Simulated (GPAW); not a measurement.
**Angle-resolved view of monolayer ZrBrN**

How far below the vacuum do the levels of monolayer ZrBrN lie, and where along the normal do they sit?

Program: GPAW 26.7.0. Level of theory: DFT, PBEsol, PAW datasets of GPAW, plane waves, scalar-relativistic. Results are calculated unless marked as measured.

### Step 1. Set-up

The structure is trigonal, space group R-3m (No. 166). Conventional cell: a = 3.654 Å, b = 3.654 Å, c = 30.452 Å, α = 90.00°, β = 90.00°, γ = 120.00°. Nearest to Zr lie 4 N at 2.15 to 2.16 Å and 3 Br at 2.89 Å. Nearest to Br lie 3 Zr at 2.89 Å. N has 4 Zr at 2.15 to 2.16 Å nearest. Farther neighbours and most contacts between anions are not listed.

Structure file:

```xyz
6
Lattice="1.8271 1.0549 10.1508 -1.8271 1.0549 10.1508 0.0000 -2.1097 10.1508" Properties=species:S:1:pos:R:3 pbc="T T T"
Zr    0.0000    0.0000    3.7770
Zr    0.0000    0.0000   26.6754
Br    0.0000    0.0000   11.9486
Br    0.0000    0.0000   18.5038
N     0.0000    0.0000    5.9399
N     0.0000    0.0000   24.5126
```

### Step 2. The crystal that the slab is cut from

The crystal itself, as given and without relaxation, is the reference for what the surface changes.

run.py

```python
import json
import numpy as np
from ase import Atoms
from ase.parallel import paropen
from gpaw import GPAW, PW, FermiDirac, Mixer, MixerDif, setup_paths

setup_paths.insert(0, '.')
atoms = Atoms(['Zr', 'Zr', 'Br', 'Br', 'N', 'N'],
              cell=[[1.827061, 1.054854, 10.150805], [-1.827061, 1.054854, 10.150805], [0.0, -2.109708, 10.150805]],
              scaled_positions=[[0.124029, 0.124029, 0.124029], [0.875971, 0.875971, 0.875971], [0.39237, 0.39237, 0.39237], [0.60763, 0.60763, 0.60763], [0.195054, 0.195054, 0.195054], [0.804946, 0.804946, 0.804946]],
              pbc=(True, True, True))
params = dict(mode=PW(500),
              xc='PBEsol',
              kpts={'size': (8, 8, 8), 'gamma': True},
              occupations=FermiDirac(0.02),
              nbands=-4,
              maxiter=200,
              txt='gs.txt')
atoms.calc = calc = GPAW(**params)
atoms.get_potential_energy()
ef = calc.get_fermi_level()
nk, ns = len(calc.get_ibz_k_points()), calc.get_number_of_spins()
out = dict(free=atoms.get_potential_energy(force_consistent=True), ef=ef, nel=calc.get_number_of_electrons(), cell=atoms.cell[:], frac=atoms.get_scaled_positions(wrap=False),
           eig=[[calc.get_eigenvalues(k, s) for k in range(nk)] for s in range(ns)], forces=atoms.get_forces(apply_constraint=False))
with paropen('out.json', 'w') as f:
    json.dump(out, f, default=lambda a: a.tolist())
```

On the command line:

```sh
$ gpaw-setup -f PBEsol Zr > setup.log
$ gpaw-setup -f PBEsol Br > setup.log
$ gpaw-setup -f PBEsol N > setup.log
$ OMP_NUM_THREADS=1 mpirun -n 4 gpaw python run.py > run.log
```

The log of the run:

```text
__  _  _
 | _ |_)|_||  |
 |__||  | ||/\| - 26.7.0

units:  Angstrom and eV
cores:  4
OpenMP: True

Versions:

Paths:

Git-hashes:

OMP_NUM_THREADS: 1

Environment variables:
  GPAW_CPUPY:          False
  GPAW_DEBUG:          False
  GPAW_MPI_BACKEND:    cgpaw
  GPAW_MPI_OPTIONS:    None
  GPAW_NO_C_EXTENSION: False
  GPAW_NO_GPU_MPI:     False
  GPAW_TRACE:          False
  GPAW_USE_GPUS:       False

Input parameters:
  mode=PW(ecut=500.0),
  kpts=MonkhorstPack(size=(8, 8, 8), gamma=True),
  maxiter=200,
  nbands=-4,
  occupations=Occupations(name='fermi-dirac', width=0.02, fixmagmom=False),
  xc=XC(name='PBEsol')

Diagonalizing LCAO Hamiltonian
Converting LCAO to pw mode

       Zr

       N

       Br

       Br

       N

       Zr

Atoms  # Å, Bohr magnetons
|   | symbol |         x |         y |         z |    initial magnetic moments |
|---|--------|-----------|-----------|-----------|-----------------------------|
| 0 |     Zr | -0.000000 | -0.000000 |  3.776983 | ( 0.0000,  0.0000,  0.0000) |
| 1 |     Zr | -0.000000 |  0.000000 | 26.675432 | ( 0.0000,  0.0000,  0.0000) |
| 2 |     Br |  0.000000 | -0.000000 | 11.948614 | ( 0.0000,  0.0000,  0.0000) |
| 3 |     Br | -0.000000 | -0.000000 | 18.503801 | ( 0.0000,  0.0000,  0.0000) |
| 4 |      N |  0.000000 |  0.000000 |  5.939865 | ( 0.0000,  0.0000,  0.0000) |
| 5 |      N |  0.000000 |  0.000000 | 24.512550 | ( 0.0000,  0.0000,  0.0000) |

Unit cell  # Å
| periodic |         x |         y |         z |   lengths |    angles |
|----------|-----------|-----------|-----------|-----------|-----------|
|      yes |  1.827061 |  1.054854 | 10.150805 | 10.367724 | 20.300003 |
|      yes | -1.827061 |  1.054854 | 10.150805 | 10.367724 | 20.300003 |
|      yes |  0.000000 | -2.109708 | 10.150805 | 10.367724 | 20.300005 |

Number of symmetries: 4
Symmetry operations  # r_c * U_cc + t_c -> r_c
|   | kind |            matrix            |
|---|------|------------------------------|
| 0 |  E   |  1, 0, 0,  0, 1, 0,  0, 0, 1 |
| 1 |  σ   |  0, 1, 0,  1, 0, 0,  0, 0, 1 |
| 2 |  C2  |  0,-1, 0, -1, 0, 0,  0, 0,-1 |
| 3 |  i   | -1, 0, 0,  0,-1, 0,  0, 0,-1 |

BZ-sampling:
  Number of BZ points: 512
  Number of IBZ points: 150

  Monkhorst-Pack size: [8, 8, 8]
  Monkhorst-Pack shift: [0.0625, 0.0625, 0.0625]

K-points  # in reciprocal-cell coordinates
|     |                                coordinates |     weight |
|-----|--------------------------------------------|------------|
|   0 | (  0.00000000,   0.00000000,   0.00000000) | 0.00195312 |
|   1 | (  0.00000000,   0.00000000,   0.12500000) | 0.00390625 |
|   2 | (  0.00000000,   0.00000000,   0.25000000) | 0.00390625 |
|   3 | (  0.00000000,   0.00000000,   0.37500000) | 0.00390625 |
|   4 | (  0.00000000,   0.00000000,   0.50000000) | 0.00195312 |
|   5 | (  0.12500000,  -0.12500000,   0.00000000) | 0.00390625 |
|   6 | (  0.12500000,  -0.12500000,   0.12500000) | 0.00781250 |
|   7 | (  0.12500000,  -0.12500000,   0.25000000) | 0.00781250 |
|   8 | (  0.12500000,  -0.12500000,   0.37500000) | 0.00781250 |
|   9 | (  0.12500000,  -0.12500000,   0.50000000) | 0.00390625 |
| ... |                                            |            |
| 149 | (  0.50000000,   0.50000000,   0.50000000) | 0.00195312 |

Plane wave coefficients: 3026
Cutoff: 500.0 eV

Spin-components: 1 (collinear spins)
Bands:           28
Projectors:      32
Spin-degeneracy: 2
Datatype:        complex128

  Storage: CPU
  Wave functions: 202_473_600 bytes (50_618_400 per core)
  Projectors: 224_167_200 bytes (56_041_800 per core)

Parallelization:
  kpt:    4
  domain: 1
  band:   1

Density:
  Valence electrons: 48.0
  Components: 1
  Grid points: [54 54 54]
  Charge: 0.0  # |e|

Potential:
  Grid points: [54 54 54]

species:
  Zr:
    name:    Zirconium
    Z:       40.0
    valence: 12
    core:    28
    charge:  0.0  # [|e|]
    compensation charges:
      type: gauss
      rc: 0.40  # [Å]
      lmax: 2
    cutoffs:
      filter: 2.39  # [Å]
      core: 1.59  # [Å]
    projectors
    | kind |    occ | energy [eV] | rcut [Å] |
    |------|--------|-------------|----------|
    |   4s |  2.000 |     -54.429 |    1.323 |
    |   5s |  2.000 |      -4.463 |    1.323 |
    |   4p |  6.000 |     -32.434 |    1.334 |
    |   5p |  0.000 |      -1.454 |    1.334 |
    |   4d |  2.000 |      -3.613 |    1.244 |
    |    d |        |      23.598 |    1.244 |

    Using partial waves for Zr as LCAO basis

  Br:
    name:    Bromine
    Z:       35.0
    valence: 7
    core:    28
    charge:  0.0  # [|e|]
    compensation charges:
      type: gauss
      rc: 0.35  # [Å]
      lmax: 2
    cutoffs:
      filter: 1.98  # [Å]
      core: 2.38  # [Å]
    projectors
    | kind |    occ | energy [eV] | rcut [Å] |
    |------|--------|-------------|----------|
    |   4s |  2.000 |     -20.120 |    1.111 |
    |   4p |  5.000 |      -7.856 |    1.111 |
    |    s |        |       7.091 |    1.111 |
    |    p |        |      19.355 |    1.111 |
    |    d |        |       0.000 |    1.111 |

    Using partial waves for Br as LCAO basis

  N:
    name:    Nitrogen
    Z:       7.0
    valence: 5
    core:    2
    charge:  0.0  # [|e|]
    compensation charges:
      type: gauss
      rc: 0.18  # [Å]
      lmax: 2
    cutoffs:
      filter: 1.11  # [Å]
      core: 0.96  # [Å]
    projectors
    | kind |    occ | energy [eV] | rcut [Å] |
    |------|--------|-------------|----------|
    |   2s |  2.000 |     -18.455 |    0.603 |
    |   2p |  3.000 |      -7.035 |    0.529 |
    |    s |        |       8.756 |    0.603 |
    |    p |        |      20.177 |    0.529 |
    |    d |        |       0.000 |    0.577 |

    Using partial waves for N as LCAO basis

Reference energy: -340338.355068  # eV

eigensolver:
  PPCG
  Converge bands: occupied
  niter=2

density mixing:
  MSR1-Mixer
  Pratt-step length: 0.05
  Maximum mixing coefficient: 0.75
  Old densities: 10
  SVD Regularization: 0.005
  Good broyden scale: 1.0
  Trust region scale: 1.0
  Backstep threshold: 4.0
  History deletion threshold: 6.0
  Fourier metric: weight=20.0, sigma=0.015

occupation numbers:
  Fermi-Dirac:
    width: 0.0200  # eV

poisson solver:
  ecut: 4000.0  # eV

xc functional:
  name: PBEsol with 2 nearest neighbor stencil

Initialization done in: 28.412 s

convergence criteria:
- Maximum [total energy] change in last 3 cyles: 0.0005 eV / valence electron
- Maximum integral of absolute [dens]ity change: 0.0001 electrons / valence electron
- Maximum integral of absolute [eigenst]ate change: 4e-08 eV^2 / valence electron
maximum number of iterations: 200

SCF iterations
|iter     |     time |      energy | eigst |  dens |
|---------|----------|-------------|-------|-------|
|iter:   1|       0s |  -52.551374 | +0.22 |       |
|iter:   2|      38s |  -50.455373 | -0.82 | -0.90 |
|iter:   3|      76s |  -46.233061 | +0.13 | -0.97 |
|iter:   4|     115s |  -46.223873 | -1.61 | -1.53 |
|iter:   5|     154s |  -46.231146c| -1.78 | -1.75 |
|iter:   6|     193s |  -46.214441c| -2.11 | -2.25 |
|iter:   7|     232s |  -46.214506c| -3.48 | -2.82 |
|iter:   8|     270s |  -46.214539c| -4.84 | -3.16 |
|iter:   9|     309s |  -46.214542c| -5.86 | -3.65 |
|iter:  10|     348s |  -46.214541c| -6.06 | -4.27c|
|iter:  11|     386s |  -46.214541c| -6.91 | -4.56c|
|iter:  12|     404s |  -46.214541c| -7.64c| -5.35c|

Converged in 12 steps
SCF loop duration: 438.562 s (36.547 s/step)
Energy contributions relative to reference atoms: (reference = -340338.355068)

Energy contributions:
  Kinetic:          24.199508
  Coulomb:         -29.929003
  Zero:              0.346527
  External:          0.000000
  Xc:              -40.831573
  Entropy:          -0.000000
  Spinorbit:         0.000000
  ----------------------------
  Free energy:     -46.214541
  Extrapolated:    -46.214541

dipole moment: (0.000000, 0.000000, -0.000034)  # |e|*Ang

Fermi level: 5.559
Eigenvalues  # (at kpt = [0.000, 0.000, 0.000])
| band index |      eig [eV] | occ [0-2] |
|------------|---------------|-----------|
|          0 |       -43.187 |     2.000 |
|        ... |               |           |
|         16 |         1.686 |     2.000 |
|         17 |         2.008 |     2.000 |
|         18 |         2.504 |     2.000 |
|         19 |         4.365 |     2.000 |
|         20 |         4.365 |     2.000 |
|         21 |         4.444 |     2.000 |
|         22 |         4.444 |     2.000 |
|         23 |         5.145 |     2.000 |
|         24 |         7.619 |     0.000 |
|         25 |         7.619 |     0.000 |
|         26 |         8.223 |     0.000 |
|         27 |         8.703 |     0.000 |

Gap: 1.586 eV
Transition (v -> c):
  (s=0, k=0, n=23, [0.00, 0.00, 0.00]) -> (s=0, k=9, n=24, [0.12, -0.12, 0.50])
Direct/indirect transitions are different
Direct gap: 2.125 eV
Transition at: (s=0, k=39, n=23, [0.25, 0.00, -0.38])

Forces  # eV/Ang
|       x |        y |        z |
|---------|----------|----------|
| 0.00000 |  0.00023 |  0.24075 |  # Zr   0
| 0.00000 | -0.00023 | -0.24075 |  # Zr   1
| 0.00000 | -0.00022 |  0.22733 |  # Br   2
| 0.00000 |  0.00022 | -0.22733 |  # Br   3
| 0.00000 |  0.00060 |  0.12116 |  # N    4
| 0.00000 | -0.00060 | -0.12116 |  # N    5

Force computation time: 0.572  # s
```

Elapsed: 7.8 min, on 4 MPI ranks of Arm Neoverse V1, shared host.

Numbers from this step:

```
free energy       : -46.21 eV
Fermi energy      : 5.559 eV
gap on the k-mesh : 1.586 eV
```

At this level the gap is 1.59 eV on the k-mesh of the self-consistent run, which can miss the band edges.

(Continued in part 2 of 4.)

[Logs are printed without paths, hosts, clocks, repeated set-up lines and the standing remarks that a program may print on its own settings, such as how far it seeks lower states.]

[Hosts, paths, dates, database ids (printed as entryN), source tags and the programs' standing remarks are cut or masked in the printed files.]

[Maps of the electrostatic potential energy from the unnamed code leave out the sawtooth potential of an applied field or a dipole correction, so their vacuum need not be flat; work functions include it.]
